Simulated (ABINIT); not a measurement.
# InAs (F-43m): zone-centre phonons, part 3 of 3

Aim: the zone-centre modes of InAs (F-43m).

ABINIT 10.8.3; DFT LDA, scalar-relativistic, plane waves, PseudoDojo norm-conserving pseudopotentials.

So far. Step 4 (Self-consistent run for the response): The cell stands at -8.6 GPa: the relaxation ran with a smoothed and higher cutoff and on another k mesh. A stress of this size shows a cutoff too low for these files. Step 5 (Zone-centre response): The acoustic modes at Γ come out as far as 2.3 cm⁻¹ from zero, where they should vanish, a small numerical error. The relaxed cell has a = 6.023 Å (conventional setting).

The database entry behind the starting cell differs from later determinations by our own check (about 0.4 % short), so it need not match the best structure at ambient conditions.

## Step 6: Zone-centre analysis

anaddb reads the merged derivatives and imposes the acoustic sum rule.

anaddb.abi

```
ddb_filepath "gamma_DDB"
output_file "anaddb.abo"
outdata_prefix "anaddb"
asr 1
chneut 1
enunit 2
eivec 1
nph1l 1
qph1l 0.0 0.0 0.0 1.0
```

mrgddb.in

```
gamma_DDB
merged
2
dfpt_gammao_DDB
gso_DDB
```

The run is started by

```bash
mrgddb < mrgddb.in > mrgddb.log
OMP_NUM_THREADS=1 anaddb anaddb.abi > anaddb.log
```

anaddb.abo, the main output file:

```text
-outvars_anaddb: echo values of input variables ----------------------

 Miscellaneous information :
      enunit         2
       eivec         1
         asr         1
 First list of wavevector (reduced coord.) :
       nph1l         1
       qph1l
                     0.00000000E+00  0.00000000E+00  0.00000000E+00    1.000E+00

================================================================================

 read the DDB information and perform some checks

  ==== Info on the Cryst% object ====
 Real(R)+Recip(G) space primitive vectors, cartesian coordinates (Bohr,Bohr^-1):
 R(1)= -5.6913807  0.0000000  5.6913807  G(1)= -0.0878521 -0.0878521  0.0878521
 R(2)=  0.0000000  5.6913807  5.6913807  G(2)=  0.0878521  0.0878521  0.0878521
 R(3)= -5.6913807  5.6913807  0.0000000  G(3)= -0.0878521  0.0878521 -0.0878521
 Unit cell volume ucvol=  3.6870829E+02 bohr^3
 Angles (23,13,12)=  6.00000000E+01  6.00000000E+01  6.00000000E+01 degrees
 Time-reversal symmetry is present
 Reduced atomic positions [iatom, xred, symbol]:
    1)    0.0000000  0.0000000  0.0000000  In
    2)    0.2500000  0.2500000  0.2500000  As

 DDB file with 3 blocks has been read.

================================================================================

 Treat the first list of vectors

  Phonon wavevector (reduced coordinates) :  0.00000  0.00000  0.00000
 Phonon energies in Hartree :
   0.000000E+00  0.000000E+00  0.000000E+00  9.807649E-04  9.807649E-04
   9.807649E-04
 Phonon energies in meV     :
-  0.000000E+00  0.000000E+00  0.000000E+00  2.668797E+01  2.668797E+01
-  2.668797E+01
 Phonon frequencies in cm-1    :
-  0.000000E+00  0.000000E+00  0.000000E+00  2.152530E+02  2.152530E+02
-  2.152530E+02
 Phonon frequencies in Thz     :
-  0.000000E+00  0.000000E+00  0.000000E+00  6.453123E+00  6.453123E+00
-  6.453123E+00
 Phonon energies in Kelvin  :
-  0.000000E+00  0.000000E+00  0.000000E+00  3.097011E+02  3.097011E+02
-  3.097011E+02

 Eigendisplacements
 (will be given, for each mode : in cartesian coordinates
   for each atom the real part of the displacement vector,
   then the imaginary part of the displacement vector - absolute values smaller than 1.0d-7 are set to zero)
  Mode number    1   Energy    0.000000E+00
 Attention : low frequency mode.
   (Could be unstable or acoustic mode)
-  1  0.00000000E+00  0.00000000E+00 -1.70035165E-03
-     0.00000000E+00  0.00000000E+00  0.00000000E+00
-  2  0.00000000E+00  0.00000000E+00 -1.70035100E-03
-     0.00000000E+00  0.00000000E+00  0.00000000E+00
  Mode number    2   Energy    0.000000E+00
 Attention : low frequency mode.
   (Could be unstable or acoustic mode)
-  1  0.00000000E+00 -1.70035165E-03  0.00000000E+00
-     0.00000000E+00  0.00000000E+00  0.00000000E+00
-  2  0.00000000E+00 -1.70035100E-03  0.00000000E+00
-     0.00000000E+00  0.00000000E+00  0.00000000E+00
  Mode number    3   Energy    0.000000E+00
 Attention : low frequency mode.
   (Could be unstable or acoustic mode)
-  1  1.70035165E-03  0.00000000E+00  0.00000000E+00
-     0.00000000E+00  0.00000000E+00  0.00000000E+00
-  2  1.70035100E-03  0.00000000E+00  0.00000000E+00
-     0.00000000E+00  0.00000000E+00  0.00000000E+00
  Mode number    4   Energy    9.807649E-04
-  1  0.00000000E+00  0.00000000E+00  1.37351467E-03
-     0.00000000E+00  0.00000000E+00  0.00000000E+00
-  2  0.00000000E+00  0.00000000E+00 -2.10496086E-03
-     0.00000000E+00  0.00000000E+00  0.00000000E+00
  Mode number    5   Energy    9.807649E-04
-  1  0.00000000E+00  1.37351467E-03  0.00000000E+00
-     0.00000000E+00  0.00000000E+00  0.00000000E+00
-  2  0.00000000E+00 -2.10496086E-03  0.00000000E+00
-     0.00000000E+00  0.00000000E+00  0.00000000E+00
  Mode number    6   Energy    9.807649E-04
-  1  1.37351467E-03  0.00000000E+00  0.00000000E+00
-     0.00000000E+00  0.00000000E+00  0.00000000E+00
-  2 -2.10496086E-03  0.00000000E+00  0.00000000E+00
-     0.00000000E+00  0.00000000E+00  0.00000000E+00

 Analysis of degeneracies and characters (maximum tolerance=1.00E-06 a.u.)
 For each vibration mode, or group of modes if degenerate,
 the characters are given for each symmetry operation (see the list in the log file).
 Symmetry characters of vibration mode #   1
       degenerate with vibration modes #   2 to    3
  3.0 -1.0 -1.0 -1.0  1.0 -1.0  1.0 -1.0  0.0 -0.0 -0.0  0.0  1.0 -1.0 -1.0  1.0
  0.0 -0.0  0.0 -0.0  1.0  1.0 -1.0 -1.0
 Symmetry characters of vibration mode #   4
       degenerate with vibration modes #   5 to    6
  3.0 -1.0 -1.0 -1.0  1.0 -1.0  1.0 -1.0 -0.0  0.0  0.0 -0.0  1.0 -1.0 -1.0  1.0
 -0.0  0.0  0.0  0.0  1.0  1.0 -1.0 -1.0
-
```

The job ended after 0.49 s (1 thread of Arm Neoverse V2, shared host).

Read from the output:

- highest optical zone-centre mode (no LO-TO term): 215.2 cm⁻¹
- lowest optical zone-centre mode: 215.2 cm⁻¹

No LO-TO term; unit eigenvectors of the mass-weighted matrix, from anaddb's displacements. The modes at Γ (shares of kinetic energy by element, %):

```csv
mode,frequency (cm⁻¹),symmetry,In %,As %
1,0.0,acoustic,61,39
2,0.0,acoustic,61,39
3,0.0,acoustic,61,39
4,215.3,T2,39,61
5,215.3,T2,39,61
6,215.3,T2,39,61
```

Displacements in mode 4 (215.3 cm⁻¹), the largest set to 1:
```
In1  0.00  0.00  0.65
As2  0.00  0.00 -1.00
```

The rule moves no optical mode by more than 0.1 cm⁻¹.

## Step 7: Sum rules set otherwise (asr 0)

Without the rule the raw error of the acoustic modes shows.

anaddb.abi, as its differences from that of step 6:

```diff
@@ -3,4 +3,4 @@
 outdata_prefix "anaddb"
-asr 1
-chneut 1
+asr 0
+chneut 0
 enunit 2
```

mrgddb.in is that of step 6.

anaddb.abo, the main output file:

```text
-outvars_anaddb: echo values of input variables ----------------------

 Miscellaneous information :
      enunit         2
       eivec         1
      chneut         0
 First list of wavevector (reduced coord.) :
       nph1l         1
       qph1l
                     0.00000000E+00  0.00000000E+00  0.00000000E+00    1.000E+00

================================================================================

 read the DDB information and perform some checks

  ==== Info on the Cryst% object ====
 Real(R)+Recip(G) space primitive vectors, cartesian coordinates (Bohr,Bohr^-1):
 R(1)= -5.6913807  0.0000000  5.6913807  G(1)= -0.0878521 -0.0878521  0.0878521
 R(2)=  0.0000000  5.6913807  5.6913807  G(2)=  0.0878521  0.0878521  0.0878521
 R(3)= -5.6913807  5.6913807  0.0000000  G(3)= -0.0878521  0.0878521 -0.0878521
 Unit cell volume ucvol=  3.6870829E+02 bohr^3
 Angles (23,13,12)=  6.00000000E+01  6.00000000E+01  6.00000000E+01 degrees
 Time-reversal symmetry is present
 Reduced atomic positions [iatom, xred, symbol]:
    1)    0.0000000  0.0000000  0.0000000  In
    2)    0.2500000  0.2500000  0.2500000  As

 DDB file with 3 blocks has been read.

================================================================================

 Treat the first list of vectors

  Phonon wavevector (reduced coordinates) :  0.00000  0.00000  0.00000
 Phonon energies in Hartree :
   1.033483E-05  1.033483E-05  1.033483E-05  9.808587E-04  9.808587E-04
   9.808587E-04
 Phonon energies in meV     :
-  2.812249E-01  2.812249E-01  2.812249E-01  2.669053E+01  2.669053E+01
-  2.669053E+01
 Phonon frequencies in cm-1    :
-  2.268232E+00  2.268232E+00  2.268232E+00  2.152736E+02  2.152736E+02
-  2.152736E+02
 Phonon frequencies in Thz     :
-  6.799989E-02  6.799989E-02  6.799989E-02  6.453740E+00  6.453740E+00
-  6.453740E+00
 Phonon energies in Kelvin  :
-  3.263480E+00  3.263480E+00  3.263480E+00  3.097307E+02  3.097307E+02
-  3.097307E+02

 Eigendisplacements
 (will be given, for each mode : in cartesian coordinates
   for each atom the real part of the displacement vector,
   then the imaginary part of the displacement vector - absolute values smaller than 1.0d-7 are set to zero)
  Mode number    1   Energy    1.033483E-05
-  1  0.00000000E+00  0.00000000E+00 -1.70060781E-03
-     0.00000000E+00  0.00000000E+00  0.00000000E+00
-  2  0.00000000E+00  0.00000000E+00 -1.69995834E-03
-     0.00000000E+00  0.00000000E+00  0.00000000E+00
  Mode number    2   Energy    1.033483E-05
-  1  0.00000000E+00 -1.70060781E-03  0.00000000E+00
-     0.00000000E+00  0.00000000E+00  0.00000000E+00
-  2  0.00000000E+00 -1.69995834E-03  0.00000000E+00
-     0.00000000E+00  0.00000000E+00  0.00000000E+00
  Mode number    3   Energy    1.033483E-05
-  1  1.70060781E-03  0.00000000E+00  0.00000000E+00
-     0.00000000E+00  0.00000000E+00  0.00000000E+00
-  2  1.69995834E-03  0.00000000E+00  0.00000000E+00
-     0.00000000E+00  0.00000000E+00  0.00000000E+00
  Mode number    4   Energy    9.808587E-04
-  1  0.00000000E+00  0.00000000E+00  1.37319749E-03
-     0.00000000E+00  0.00000000E+00  0.00000000E+00
-  2  0.00000000E+00  0.00000000E+00 -2.10527798E-03
-     0.00000000E+00  0.00000000E+00  0.00000000E+00
  Mode number    5   Energy    9.808587E-04
-  1  0.00000000E+00  1.37319749E-03  0.00000000E+00
-     0.00000000E+00  0.00000000E+00  0.00000000E+00
-  2  0.00000000E+00 -2.10527798E-03  0.00000000E+00
-     0.00000000E+00  0.00000000E+00  0.00000000E+00
  Mode number    6   Energy    9.808587E-04
-  1  1.37319749E-03  0.00000000E+00  0.00000000E+00
-     0.00000000E+00  0.00000000E+00  0.00000000E+00
-  2 -2.10527798E-03  0.00000000E+00  0.00000000E+00
-     0.00000000E+00  0.00000000E+00  0.00000000E+00

 Analysis of degeneracies and characters (maximum tolerance=1.00E-06 a.u.)
 For each vibration mode, or group of modes if degenerate,
 the characters are given for each symmetry operation (see the list in the log file).
 Symmetry characters of vibration mode #   1
       degenerate with vibration modes #   2 to    3
  3.0 -1.0 -1.0 -1.0  1.0 -1.0  1.0 -1.0 -0.0 -0.0  0.0  0.0  1.0 -1.0 -1.0  1.0
  0.0  0.0  0.0 -0.0  1.0  1.0 -1.0 -1.0
 Symmetry characters of vibration mode #   4
       degenerate with vibration modes #   5 to    6
  3.0 -1.0 -1.0 -1.0  1.0 -1.0  1.0 -1.0  0.0 -0.0  0.0  0.0  1.0 -1.0 -1.0  1.0
  0.0  0.0  0.0 -0.0  1.0  1.0 -1.0 -1.0
-
```

It took 0.48 s on 1 thread.

Read from the output:

```
highest optical zone-centre mode (no LO-TO term) : 215.3 cm⁻¹
lowest optical zone-centre mode                  : 215.3 cm⁻¹
```

Zone-centre frequencies as printed; negative means imaginary. Modes:

```csv
mode,frequency (cm⁻¹)
1,2.27
2,2.27
3,2.27
4,215.3
5,215.3
6,215.3
```

## Step 8: Results

```json
{
 "space group after relaxation": "F-43m",
 "volume per atom": "27.3 Å³",
 "highest optical zone-centre mode (no LO-TO term)": "215.2 cm⁻¹",
 "imaginary optical modes at the zone centre (no q mesh in this session)": "none"
}
```

What this shows: At the LDA level the optical modes of InAs (F-43m) at the zone centre lie at 215 cm⁻¹. The base run prints -8.6 GPa, mostly the error of a finite basis; the relaxation, with a smoothed and higher cutoff, had brought the cell to rest. An error of this size shows a cutoff that is short for these files. These are harmonic frequencies at zero temperature: anharmonic shifts and linewidths and thermal expansion are left out. In a metal the frequencies hang on the k mesh and the smearing, most of all near Kohn anomalies. This level closes the gap of a semiconductor at Γ; on a mesh that holds Γ the partly filled states there soften the zone-centre modes by up to a few per cent.

[Host names and launcher messages were left out of these logs when they were recorded.]

[Logs are printed without paths, hosts, clocks, repeated set-up lines and the standing remarks that a program may print on its own settings, such as how far it seeks lower states.]

[Hosts, paths, dates, database ids (printed as entryN), source tags and the programs' standing remarks are cut or masked in the printed files.]
